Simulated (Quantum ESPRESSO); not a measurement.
## Al L₃ ELNES/XANES of Dy3AlC (Pm-3m) from DFT

Aim: the near-edge shape at the Al L₃ edge of Dy3AlC (Pm-3m), and what the core hole does to it.

Calculated with Quantum ESPRESSO 7.5; X-ray absorption near-edge structure, plane-wave PAW LDA, one-electron final states by a Lanczos continued fraction, without spin-orbit coupling.

## 1. Starting point

It takes space group Pm-3m (No. 221, cubic). The conventional cell has a = 4.870 Å, b = 4.870 Å, c = 4.870 Å, α = 90.00°, β = 90.00°, γ = 90.00°. Nearest to Dy lie 2 C at 2.44 Å and 4 Al at 3.44 Å and 8 Dy at 3.44 Å. Al has 12 Dy at 3.44 Å nearest. Nearest to C lie 6 Dy at 2.44 Å. Farther neighbours are not listed.

## 2. Ground state of the crystal

A plain self-consistent run shows whether there is a gap, which decides the set-up of the core-hole run.

Input file scf.in:

```
&control
   calculation='scf', prefix='x', pseudo_dir='../pp', outdir='tmp', tprnfor=.true.
/
&system
   ibrav=0, nat=5, ntyp=3, nbnd=24
   ecutwfc=40, ecutrho=400
   occupations='smearing', smearing='mv', degauss=0.015
/
&electrons
   conv_thr=5.0e-08, electron_maxstep=120
   mixing_beta=0.5
/
ATOMIC_SPECIES
Dy 1.0 Dy.lda-spdn-kjpaw.UPF
Al3 1.0 Al.lda-n-kjpaw.UPF
C 1.0 C.lda-n-kjpaw.UPF
CELL_PARAMETERS angstrom
  4.87033250 0.00000000 0.00000000
  0.00000000 4.87033250 0.00000000
  0.00000000 0.00000000 4.87033250
ATOMIC_POSITIONS crystal
Dy   0.50000000 0.50000000 0.00000000
Dy   0.50000000 0.00000000 0.50000000
Dy   0.00000000 0.50000000 0.50000000
Al3  0.00000000 0.00000000 0.00000000
C    0.50000000 0.50000000 0.50000000
K_POINTS automatic
6 6 6 0 0 0
```

Input file Dy.lda-spdn-kjpaw.ld1.in:

```
&input
   title='Dy', zed=66., rel=1, iswitch=3, dft='PZ',
   config='[Xe] 4f9.0 5d1.0 6s1.5 6p0.5'
/
&inputp
   file_pseudopw='Dy.lda-spdn-kjpaw.UPF', author='',
   lpaw=.true.,
   pseudotype=3,
   lloc=-1,
   rcloc=2.0,
   which_augfun='PSQ',
   rmatch_augfun_nc=.true.,
   nlcc=.true.,
   new_core_ps=.true.,
   rcore=1.1,
   tm=.true.,
   lgipaw_reconstruction=.true., use_paw_as_gipaw=.true.
/
6
5S  1  0  2.00  0.00  1.20  1.70  0.0
6S  2  0  1.50  0.00  1.20  1.70  0.0
5P  2  1  6.00  0.00  1.20  1.70  0.0
6P  3  1  0.50  0.00  1.20  1.70  0.0
5D  3  2  1.00  0.00  1.20  2.00  0.0
5D  3  2  0.00  2.00  1.20  2.00  0.0
```

Input file Al.lda-n-kjpaw.ld1.in:

```
&input
   title='Al', zed=13., rel=1, iswitch=3, dft='PZ',
   config='[Ne] 3s2 3p1 3d-1'
/
&inputp
   file_pseudopw='Al.lda-n-kjpaw.UPF', author='',
   lpaw=.true.,
   pseudotype=3,
   lloc=-1,
   rcloc=1.9,
   which_augfun='PSQ',
   rmatch_augfun_nc=.true.,
   nlcc=.true.,
   new_core_ps=.true.,
   rcore=1.8,
   tm=.true.,
   lgipaw_reconstruction=.true., use_paw_as_gipaw=.true.
/
6
3S  1  0  2.00  0.00  1.70  1.90  0.0
3S  1  0  0.00  6.00  1.70  1.90  0.0
3P  2  1  1.00  0.00  1.70  2.00  0.0
3P  2  1  0.00  3.50  1.70  2.00  0.0
3D  3  2  0.00  0.10  1.70  1.90  0.0
3D  3  2  0.00  0.30  1.70  1.90  0.0
```

Input file C.lda-n-kjpaw.ld1.in:

```
&input
   title='C', zed=6., rel=1, iswitch=3, dft='PZ',
   config='[He] 2s2 2p2'
/
&inputp
   file_pseudopw='C.lda-n-kjpaw.UPF', author='',
   lpaw=.true.,
   pseudotype=3,
   lloc=-1,
   rcloc=0.9,
   which_augfun='PSQ',
   rmatch_augfun_nc=.true.,
   nlcc=.true.,
   new_core_ps=.true.,
   rcore=0.7,
   tm=.true.,
   lgipaw_reconstruction=.true., use_paw_as_gipaw=.true.
/
4
2S  1  0  2.00  0.00  1.00  1.20  0.0
2S  1  0  0.00  3.00  1.00  1.20  0.0
2P  2  1  2.00  0.00  0.90  1.40  0.0
2P  2  1  0.00  0.05  0.90  1.40  0.0
```

Launch:

```
> OMP_NUM_THREADS=1 mpirun --oversubscribe --bind-to none -np 4 pw.x -nk 4 -in scf.in > scf.out
```

The program printed:

```text
     [... banner and references ...]
using ibrav=0 with symmetry is DISCOURAGED, use correct ibrav instead

     G-vector sticks info
     --------------------

     Using Slab Decomposition

     bravais-lattice index     =            0
     lattice parameter (alat)  =       9.2036  a.u.
     unit-cell volume          =     779.6011 (a.u.)^3
     number of atoms/cell      =            5
     number of atomic types    =            3
     number of electrons       =        40.00
     number of Kohn-Sham states=           24
     kinetic-energy cutoff     =      40.0000  Ry
     charge density cutoff     =     400.0000  Ry
     scf convergence threshold =      5.0E-08
     mixing beta               =       0.5000
     number of iterations used =            8  plain     mixing
     Exchange-correlation= SLA  PZ   NOGX NOGC
                           (   1   1   0   0   0   0   0)

     celldm(1)=   9.203595  celldm(2)=   0.000000  celldm(3)=   0.000000
     celldm(4)=   0.000000  celldm(5)=   0.000000  celldm(6)=   0.000000

     crystal axes: (cart. coord. in units of alat)
               a(1) = (   1.000000   0.000000   0.000000 )
               a(2) = (   0.000000   1.000000   0.000000 )
               a(3) = (   0.000000   0.000000   1.000000 )

     reciprocal axes: (cart. coord. in units 2 pi/alat)
               b(1) = (  1.000000  0.000000  0.000000 )
               b(2) = (  0.000000  1.000000  0.000000 )
               b(3) = (  0.000000  0.000000  1.000000 )

     PseudoPot. #1 for Dy:     Pseudo is Projector augmented-wave + core cor, Zval = 11.0

     PseudoPot. #2 for Al:     Pseudo is Projector augmented-wave + core cor, Zval =  3.0

     ../pp/C.lda-n-kjpaw.UPF
     Pseudo is Projector augmented-wave + core cor, Zval =  4.0
     Shape of augmentation charge: PSQ
     Using radial grid of 1073 points,  4 beta functions with:
                l(1) =   0
                l(2) =   0
                l(3) =   1
                l(4) =   1
     Q(r) pseudized with 0 coefficients

     atomic species   valence    mass     pseudopotential
     Dy               11.00     1.00000     Dy( 1.00)
     Al3               3.00     1.00000     Al( 1.00)
     C                 4.00     1.00000     C ( 1.00)

     48 Sym. Ops., with inversion, found

   Cartesian axes

     site n.     atom                  positions (alat units)
         1        Dy     tau(   1) = (   0.5000000   0.5000000   0.0000000  )
         2        Dy     tau(   2) = (   0.5000000   0.0000000   0.5000000  )
         3        Dy     tau(   3) = (   0.0000000   0.5000000   0.5000000  )
         4        Al3    tau(   4) = (   0.0000000   0.0000000   0.0000000  )
         5        C      tau(   5) = (   0.5000000   0.5000000   0.5000000  )

     number of k points=    20  Marzari-Vanderbilt smearing, width (Ry)=  0.0150
                       cart. coord. in units 2pi/alat
        k(    1) = (   0.0000000   0.0000000   0.0000000), wk =   0.0092593
        k(    2) = (   0.0000000   0.0000000   0.1666667), wk =   0.0555556
        k(    3) = (   0.0000000   0.0000000   0.3333333), wk =   0.0555556
        k(    4) = (   0.0000000   0.0000000  -0.5000000), wk =   0.0277778
        k(    5) = (   0.0000000   0.1666667   0.1666667), wk =   0.1111111
[...]
k(   18) = (   0.3333333   0.3333333  -0.5000000), wk =   0.1111111
        k(   19) = (   0.3333333  -0.5000000  -0.5000000), wk =   0.0555556
        k(   20) = (  -0.5000000  -0.5000000  -0.5000000), wk =   0.0092593

     Dense  grid:   105591 G-vectors     FFT dimensions: (  60,  60,  60)

     Smooth grid:    26745 G-vectors     FFT dimensions: (  40,  40,  40)

     Initial potential from superposition of free atoms

     starting charge      39.9479, renormalised to      40.0000
     Starting wfcs are   47 randomized atomic wfcs
     Checking if some PAW data can be deallocated...

[...]
ethr =  5.38E-05,  avg # of iterations =  5.4

     total energy              =   -1770.03400493 Ry
     estimated scf accuracy    <       0.18933058 Ry

[...]
total energy              =   -1770.04552781 Ry
[...]
iteration # 11     ecut=    40.00 Ry     beta= 0.50
     Davidson diagonalization with overlap
     ethr =  2.17E-09,  avg # of iterations =  5.3

     total energy              =   -1770.04553040 Ry
     estimated scf accuracy    <       0.00000021 Ry

     iteration # 12     ecut=    40.00 Ry     beta= 0.50
     Davidson diagonalization with overlap
     ethr =  5.22E-10,  avg # of iterations =  1.8

     total energy              =   -1770.04553038 Ry
     estimated scf accuracy    <       0.00000007 Ry

     iteration # 13     ecut=    40.00 Ry     beta= 0.50
     Davidson diagonalization with overlap
     ethr =  1.65E-10,  avg # of iterations =  3.8

     End of self-consistent calculation

          k = 0.0000 0.0000 0.0000 (  3287 PWs)   bands (ev):

   -37.5558 -37.4708 -37.4708 -13.6817 -13.6817 -13.6817 -13.3225 -13.3225
   -13.3225 -13.0369 -13.0369 -13.0369  -0.5225   3.8207   8.5913   8.5913
     9.1174   9.1174   9.1174   9.1872   9.1872   9.1872  11.2098  11.2098

          k = 0.0000 0.0000 0.1667 (  3323 PWs)   bands (ev):

   -37.5508 -37.4759 -37.4708 -13.6582 -13.6582 -13.6484 -13.3307 -13.3307
   -13.3259 -13.0883 -13.0544 -13.0544  -0.3415   3.9982   7.9884   8.8506
[...]
k = 0.0000 0.0000 0.3333 (  3354 PWs)   bands (ev):

[...]
k = 0.0000 0.0000-0.5000 (  3362 PWs)   bands (ev):

[...]
k = 0.0000 0.1667 0.1667 (  3327 PWs)   bands (ev):

[...]
k = 0.0000 0.1667 0.3333 (  3339 PWs)   bands (ev):

[...]
k = 0.0000 0.1667-0.5000 (  3340 PWs)   bands (ev):

[...]
k = 0.0000 0.3333 0.3333 (  3321 PWs)   bands (ev):

[...]
k = 0.0000 0.3333-0.5000 (  3332 PWs)   bands (ev):

[...]
k = 0.0000-0.5000-0.5000 (  3348 PWs)   bands (ev):

[...]
k = 0.1667 0.1667 0.1667 (  3320 PWs)   bands (ev):

[...]
k = 0.1667 0.1667 0.3333 (  3320 PWs)   bands (ev):

[...]
k = 0.1667 0.1667-0.5000 (  3342 PWs)   bands (ev):

[...]
k = 0.1667 0.3333 0.3333 (  3329 PWs)   bands (ev):

[...]
k = 0.1667 0.3333-0.5000 (  3338 PWs)   bands (ev):

[...]
k = 0.1667-0.5000-0.5000 (  3304 PWs)   bands (ev):

[...]
k = 0.3333 0.3333 0.3333 (  3314 PWs)   bands (ev):

[...]
k = 0.3333 0.3333-0.5000 (  3330 PWs)   bands (ev):

[...]
k = 0.3333-0.5000-0.5000 (  3316 PWs)   bands (ev):

[...]
k =-0.5000-0.5000-0.5000 (  3328 PWs)   bands (ev):

   -37.4988 -37.4988 -37.4988 -13.9811 -13.6488 -13.6488 -13.6488 -13.1215
   -13.1215 -13.1215 -12.9725 -12.9725   2.0056   5.0120   5.7055   5.7055
     5.7055   9.2261   9.2261   9.2261  10.5512  10.5512  10.5512  11.4662

     the Fermi energy is     9.2063 ev

!    total energy              =   -1770.04553040 Ry
     total all-electron energy =    -73455.919251 Ry
     estimated scf accuracy    <          8.6E-09 Ry
     smearing contrib. (-TS)   =       0.00371147 Ry
     internal energy E=F+TS    =   -1770.04924186 Ry

     The total energy is F=E-TS. E is the sum of the following terms:
     one-electron contribution =     -59.23566045 Ry
     hartree contribution      =      46.81426900 Ry
     xc contribution           =    -190.91179165 Ry
     ewald contribution        =    -182.93873093 Ry
     one-center paw contrib.   =   -1383.77732783 Ry

     convergence has been achieved in  13 iterations

     Forces acting on atoms (cartesian axes, Ry/au):

     atom    1 type  1   force =     0.00000000    0.00000000    0.00000000
     atom    2 type  1   force =     0.00000000    0.00000000    0.00000000
     atom    3 type  1   force =     0.00000000    0.00000000    0.00000000
     atom    4 type  2   force =     0.00000000    0.00000000    0.00000000
     atom    5 type  3   force =     0.00000000    0.00000000    0.00000000

     Total force =     0.000000     Total SCF correction =     0.000000

     XML data file, charge density, pseudopotentials, collected wavefunctions

=------------------------------------------------------------------------------=
   JOB DONE.
=------------------------------------------------------------------------------=
```

Run time: 9.4 s. Hardware: 4 MPI ranks of AMD EPYC 9R45, shared host; peak memory 0.19 GiB.

Absorbing atoms carry a label of their own (element plus a letter or digit), as the spectrum program needs them as separate species.

The mesh shows no gap, so the system is treated as a metal and the core electron is put at the Fermi level (neutral cell).

## 3. Spectrum without a core hole, Al atom 4

Without a hole the spectrum is the empty density of states of the right symmetry on the absorber, weighted by matrix elements. It needs only the small cell and serves as the baseline.

The absorber has 12 Dy at 3.44 Å (cuboctahedral, site symmetry m-3m).

Input file xspectra.in:

```
&input_xspectra
   calculation='xanes_dipole', edge='L3'
   prefix='x', outdir='tmp', xiabs=2, xe0=9.2063
   xonly_plot=.false., x_save_file='xanes.sav'
   xniter=3000, xcheck_conv=20, xerror=0.005
   xcoordcrys=.false., xepsilon(1)=1, xepsilon(2)=0, xepsilon(3)=0
/
&plot
   xnepoint=413, xemin=-10, xemax=45, terminator=.true., cut_occ_states=.true.
   xgamma=0.4
/
&pseudos
   filecore='../Al.wfc'
/
&cut_occ
   cut_desmooth=0.1, cut_stepl=0.05, cut_stepu=0.05, cut_ierror=1e-5
/
6 6 6 0 0 0
```

Launch:

```
> OMP_NUM_THREADS=1 mpirun --oversubscribe --bind-to none -np 4 xspectra.x -nk 4 -in xspectra.in > xspectra.out
```

The program printed:

```text
     [... banner and references ...]
Reading input_file

     calculation: xanes_dipole

     xepsilon  [cartesian coordinates]:   1.000000   0.000000   0.000000

     xonly_plot: FALSE
        => complete calculation: Lanczos + spectrum plot

     filecore (core-wavefunction file): ../Al.wfc

     main plot parameters:
        cut_occ_states: TRUE
        gamma_mode:  constant
        -> using xgamma [eV]:  0.40
        xemin [eV]: -10.00
        xemax [eV]:  45.00
        xnepoint:  413
        xe0 [eV]:   9.206300 (energy zero read in input file)

[...]
Results of STEP 1 successfully written in x_save_file
     x_save_file name:
     ->  xanes.sav
     x_save_file version:  2

     ... End STEP 1 ...

     ... Begin STEP 2 ...

     The spectrum is calculated using the following parameters:
        xe0 [eV]:    9.2063
        the occupied states are elimintate from the spectrum
        xemin [eV]: -10.00
        xemax [eV]:  45.00
        xnepoint:  413
        constant broadening parameter [eV]:    0.400
        Core level energy [eV]:  -72.50
         (from electron binding energy of neutral atoms in X-ray data booklet)

     Cross-section successfully written in xanes.dat

     ... End STEP 2 ...

                                END JOB XSpectra
```

Run time: 52 s. Hardware: 4 MPI ranks; peak memory 0.16 GiB; 3.5 min of CPU time.

The Al L₃ spectrum, Al atom 4, no core hole (energy from the energy zero of the input (xe0, at the border of filled and empty states); intensity scaled to a mean of 1 over the first 20 eV; the points at xe0, where the cut of filled states can leave a spike, are interpolated):

| E (eV) | intensity |
| --- | --- |
| -2.0 | 0.06 |
| -1.5 | 0.07 |
| -1.0 | 0.10 |
| -0.5 | 0.15 |
| 0.0 | 0.31 |
| 0.5 | 0.52 |
| 1.0 | 0.72 |
| 1.5 | 0.96 |
| 2.0 | 1.45 |
| 2.5 | 1.37 |
| 3.0 | 1.18 |
| 3.5 | 1.59 |
| 4.0 | 2.07 |
| 4.5 | 2.00 |
| 5.0 | 1.55 |
| 5.5 | 1.49 |
| 6.0 | 1.79 |
| 6.5 | 1.95 |
| 7.0 | 1.76 |
| 7.5 | 1.48 |
| 8.0 | 1.17 |
| 8.5 | 1.07 |
| 9.0 | 1.13 |
| 9.5 | 1.22 |
| 10.0 | 1.01 |
| 10.5 | 0.97 |
| 11.0 | 0.94 |
| 11.5 | 0.87 |
| 12.0 | 0.76 |
| 12.5 | 0.63 |
| 13.0 | 0.59 |
| 13.5 | 0.63 |
| 14.0 | 0.65 |
| 14.5 | 0.61 |
| 15.0 | 0.56 |
| 15.5 | 0.52 |
| 16.0 | 0.56 |
| 16.5 | 0.56 |
| 17.0 | 0.63 |
| 17.5 | 0.65 |
| 18.0 | 0.58 |
| 18.5 | 0.50 |
| 19.0 | 0.47 |
| 19.5 | 0.46 |
| 20.0 | 0.48 |
| 20.5 | 0.48 |
| 21.0 | 0.57 |
| 21.5 | 0.63 |
| 22.0 | 0.58 |
| 22.5 | 0.56 |
| 23.0 | 0.55 |
| 23.5 | 0.48 |
| 24.0 | 0.50 |
| 24.5 | 0.50 |
| 25.0 | 0.49 |
| 25.5 | 0.54 |
| 26.0 | 0.61 |
| 26.5 | 0.54 |
| 27.0 | 0.51 |
| 27.5 | 0.49 |
| 28.0 | 0.49 |
| 28.5 | 0.47 |
| 29.0 | 0.46 |
| 29.5 | 0.47 |
| 30.0 | 0.46 |
| 30.5 | 0.43 |
| 31.0 | 0.43 |
| 31.5 | 0.39 |
| 32.0 | 0.39 |

Main maxima below 24 eV (height): 2.1 eV (1.58), 4.2 eV (2.08), 6.4 eV (1.96), 9.4 eV (1.25), 13.9 eV (0.66) and 17.4 eV (0.65). At an L edge the dipole rule allows s and d final states: the first features are the absorber's empty s states, and d weight takes over some eV higher.

## 4. Another broadening

The final state's lifetime shortens with energy, so measured features broaden above the edge; the saved Lanczos coefficients are redrawn with a width that grows.

Input file xspectra_plot.in:

```
&input_xspectra
   calculation='xanes_dipole', edge='L3'
   prefix='x', outdir='tmp', xiabs=2, xe0=9.2063
   xonly_plot=.true., x_save_file='xanes.sav'
   xniter=3000, xcheck_conv=20, xerror=0.005
   xcoordcrys=.false., xepsilon(1)=1, xepsilon(2)=0, xepsilon(3)=0
/
&plot
   xnepoint=413, xemin=-10, xemax=45, terminator=.true., cut_occ_states=.true.
   gamma_mode='variable', gamma_energy(1)=4, gamma_energy(2)=25, gamma_value(1)=0.3, gamma_value(2)=2.5
/
&pseudos
   filecore='../Al.wfc'
/
&cut_occ
   cut_desmooth=0.1, cut_stepl=0.05, cut_stepu=0.05, cut_ierror=1e-5
/
6 6 6 0 0 0
```

Launch:

```
> OMP_NUM_THREADS=1 xspectra.x -in xspectra_plot.in > xspectra_plot.out
```

The program printed:

```text
     [... banner and references ...]
Reading input_file
     -------------------------------------------------------------------------

     calculation: xanes_dipole

     xonly_plot: TRUE
        => only the spectrum plot

     main plot parameters:
        cut_occ_states: TRUE
        gamma_mode:  variable
        -> first, constant up to point ( 4.00, 0.30) [eV]
        -> then, linear up to point (25.00, 2.50) [eV]
        -> finally, constant up to xemax
        xemin [eV]: -10.00
        xemax [eV]:  45.00
        xnepoint:  413
[...]
xemin [eV]: -10.00
        xemax [eV]:  45.00
        xnepoint:  413
        energy-dependent broadening parameter:
         -> first, constant up to point ( 4.00, 0.30) [eV]
         -> then, linear up to point (25.00, 2.50) [eV]
         -> finally, constant up to xemax
        Core level energy [eV]:  -72.50
         (from electron binding energy of neutral atoms in X-ray data booklet)

     Cross-section successfully written in xanes.dat

     -------------------------------------------------------------------------
                                END JOB XSpectra
     -------------------------------------------------------------------------
[key lines of the parts left out:]
Fermi level [eV]:   9.5604
```

Elapsed: 6.2 s, on 1 MPI rank; peak memory 0.07 GiB.

With a Lorentzian half width 0.3 eV up to 4 eV, rising linearly to 2.5 eV at 25 eV, the maxima are 2.1 eV (1.76), 4.0 eV (2.18) and 6.4 eV (1.81).

## 5. Supercell without a hole, the energy reference

The photon energy needs a difference of total energies, so the cell and mesh of the coming hole run are first run without a hole.

Input file scf.in:

```
&control
   calculation='scf', prefix='x', pseudo_dir='../pp', outdir='tmp', tprnfor=.true.
/
&system
   ibrav=0, nat=10, ntyp=3, nbnd=49
   ecutwfc=40, ecutrho=400
   occupations='smearing', smearing='mv', degauss=0.015
/
&electrons
   conv_thr=1.0e-07, electron_maxstep=120
   mixing_beta=0.5
/
ATOMIC_SPECIES
Dy 1.0 Dy.lda-spdn-kjpaw.UPF
Al 1.0 Al.lda-n-kjpaw.UPF
C 1.0 C.lda-n-kjpaw.UPF
CELL_PARAMETERS angstrom
  4.87033250 0.00000000 4.87033250
  0.00000000 4.87033250 4.87033250
  0.00000000 -4.87033250 4.87033250
ATOMIC_POSITIONS crystal
Dy   0.50000000 0.00000000 0.50000000
Dy   0.50000000 0.50000000 0.00000000
Dy   0.50000000 0.00000000 0.00000000
Dy   0.50000000 0.50000000 0.50000000
Dy   0.00000000 0.50000000 0.00000000
Dy   0.00000000 0.00000000 0.50000000
Al   0.00000000 0.00000000 0.00000000
Al   0.00000000 0.50000000 0.50000000
C    0.50000000 0.25000000 0.75000000
C    0.50000000 0.75000000 0.25000000
K_POINTS automatic
5 5 5 0 0 0
```

Launch:

```
> OMP_NUM_THREADS=1 mpirun --oversubscribe --bind-to none -np 4 pw.x -nk 4 -in scf.in > scf.out
```

The program printed:

```text
     [... banner and references ...]
[banner, memory and clock lines left out]
Found identity + (  0.0000 -0.5000  0.5000) symmetry
     This is a supercell, fractional translations are disabled
     using ibrav=0 with symmetry is DISCOURAGED, use correct ibrav instead

     G-vector sticks info

     bravais-lattice index     =            0
     lattice parameter (alat)  =      13.0158  a.u.
     unit-cell volume          =    1559.2022 (a.u.)^3
[...]
atom    1 type  1   force =    -0.00000000   -0.00000000    0.00000000
     atom    2 type  1   force =     0.00000000    0.00000000   -0.00000000
     atom    3 type  1   force =     0.00000000    0.00000000   -0.00000000
[...]
atom    9 type  3   force =     0.00000000    0.00000000   -0.00000000
     atom   10 type  3   force =    -0.00000000    0.00000000    0.00000000

     Total force =     0.000000     Total SCF correction =     0.000000

     XML data file, charge density, pseudopotentials, collected wavefunctions
[key lines of the parts left out:]
!    total energy              =   -3540.09076406 Ry
the Fermi energy is     9.1834 ev
convergence has been achieved in  13 iterations
```

Elapsed: 23 s, on 4 MPI ranks; peak memory 0.37 GiB; 92 s of CPU time.

Reference energy: -1998837.387 eV with the cores included.

(Continued in part 2 of 4.)

[Banner, clock and machine lines of the logs are left out without a mark of their own.]

[Logs are printed without paths, hosts, clocks, repeated set-up lines and the standing remarks that a program may print on its own settings, such as how far it seeks lower states.]

[Hosts, paths, dates, database ids (printed as entryN), source tags and the programs' standing remarks are cut or masked in the printed files.]

[Lists of maxima count a maximum above −3 eV only where it reaches 4 % of the highest in the window and stands out from its surroundings by 2 % of it (1.5 % where it reaches 55 %); shoulders and weaker maxima are passed over, and of the rest the first, up to two pre-edge ones and the few strongest are named.]
